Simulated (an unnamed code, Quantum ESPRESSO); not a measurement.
# KF (Carobbiite): vibrational entropy S against temperature, fitted and tested on a withheld row

System: KF (Carobbiite), 1 K and 1 F in the cell, space group Fm-3m. Cell as run: a = 3.817, b = 3.817, c = 3.817 Å, angles 60.0, 60.0, 60.0°, 2 atoms.

Method: DFT PBE, scalar-relativistic, plane waves, GBRV ultrasoft pseudopotentials (Quantum ESPRESSO 7.5). Settings shared by all rows: cutoff 45 Ry, 8×8×8 k-mesh, fixed occupations, 4×4×4 q-mesh, acoustic sum rule “crystal”, DOS mesh 14×14×14. These are harmonic frequencies at zero temperature: anharmonic shifts and linewidths and thermal expansion are left out.

Harmonic thermodynamic functions per atom, summed over the density of states scaled to three modes an atom; melting is ignored.

The table, with one value held back:

```csv
temperature (K),vibrational entropy S (J/mol-atom/K)
0,0.00
50,2.98
100,11.32
200,25.14
300,34.51
400,41.42
500,?
600,51.34
700,55.14
800,58.45
900,61.37
1000,63.98
```

Choose a law, fit it, and give the withheld vibrational entropy S (temperature = 500 K).

**Law.** At high temperature the harmonic entropy is S = 3R [ln(T/θ₀) + 1] + b/T², with kθ₀ the geometric mean of ħω, so S − 3R ln T is a straight line in 1/T² (3R = 24.943 J/(mol K), T in K). Only rows from 300 K up are used. In symbols, S − 3R ln T = c0 + c1 (10⁴/T²), with vibrational entropy S in J/mol-atom/K.

**Fit.** Least squares on 7 rows: the means are 0.0371096 for 10⁴/T² and -108.17 for S − 3R ln T; the sums about the means are Sxx = 0.00829651 and Sxy = 0.0459142. So c1 = Sxy/Sxx = 5.5342 and c0 = -108.17 − c1 × 0.0371096 = -108.376.

```csv
temperature (K),10⁴/T²,S − 3R ln T,computed,fit,computed − fit
300,0.11111,-107.7617,34.51,34.511,-0.001
400,0.0625,-108.0275,41.42,41.417,0.003
600,0.027778,-108.2212,51.34,51.339,0.001
700,0.020408,-108.2662,55.14,55.143,-0.003
800,0.015625,-108.2869,58.45,58.447,0.003
900,0.012346,-108.3049,61.37,61.367,0.003
1000,0.01,-108.3229,63.98,63.982,-0.002
```

The intercept is 3R (1 − ln θ₀), so θ₀ = exp(1 − c0/3R) = 210 K, or 146 cm⁻¹.

**Prediction.** At temperature = 500 K, 10⁴/T² = 0.04, the fit gives S − 3R ln T = -108.1546, so the law predicts 46.859 J/mol-atom/K. The computed value is 46.86 J/mol-atom/K, within one unit of its last digit of the prediction. The row lies between fitted rows, so this is an interpolation.

Wall times in the study that this comes from, which may hold more runs than are used here (PBE, KF, 2 atoms, k-mesh 8×8×8, cutoff 45 Ry), on shared hosts:

| program | run | q-mesh | hardware | wall time |
| --- | --- | --- | --- | --- |
| Quantum ESPRESSO's pw.x | SCF | – | 2 MPI ranks of Arm Neoverse V2 | 5.8 s |
| Quantum ESPRESSO's ph.x | phonons by linear response | 4×4×4 | 2 MPI ranks of Arm Neoverse V2 | 21 min |
| Quantum ESPRESSO's matdyn.x | phonon density of states | 4×4×4 | 1 thread of Arm Neoverse V2 | 2.2 s |

Each time is that of one step. Some steps read the files of earlier runs, which need not all be listed here.

[Host names and launcher messages were left out of these logs when they were recorded.]

[Logs are printed without paths, hosts, clocks, repeated set-up lines and the standing remarks that a program may print on its own settings, such as how far it seeks lower states.]

[Hosts, paths, dates, database ids (printed as entryN), source tags and the programs' standing remarks are cut or masked in the printed files.]
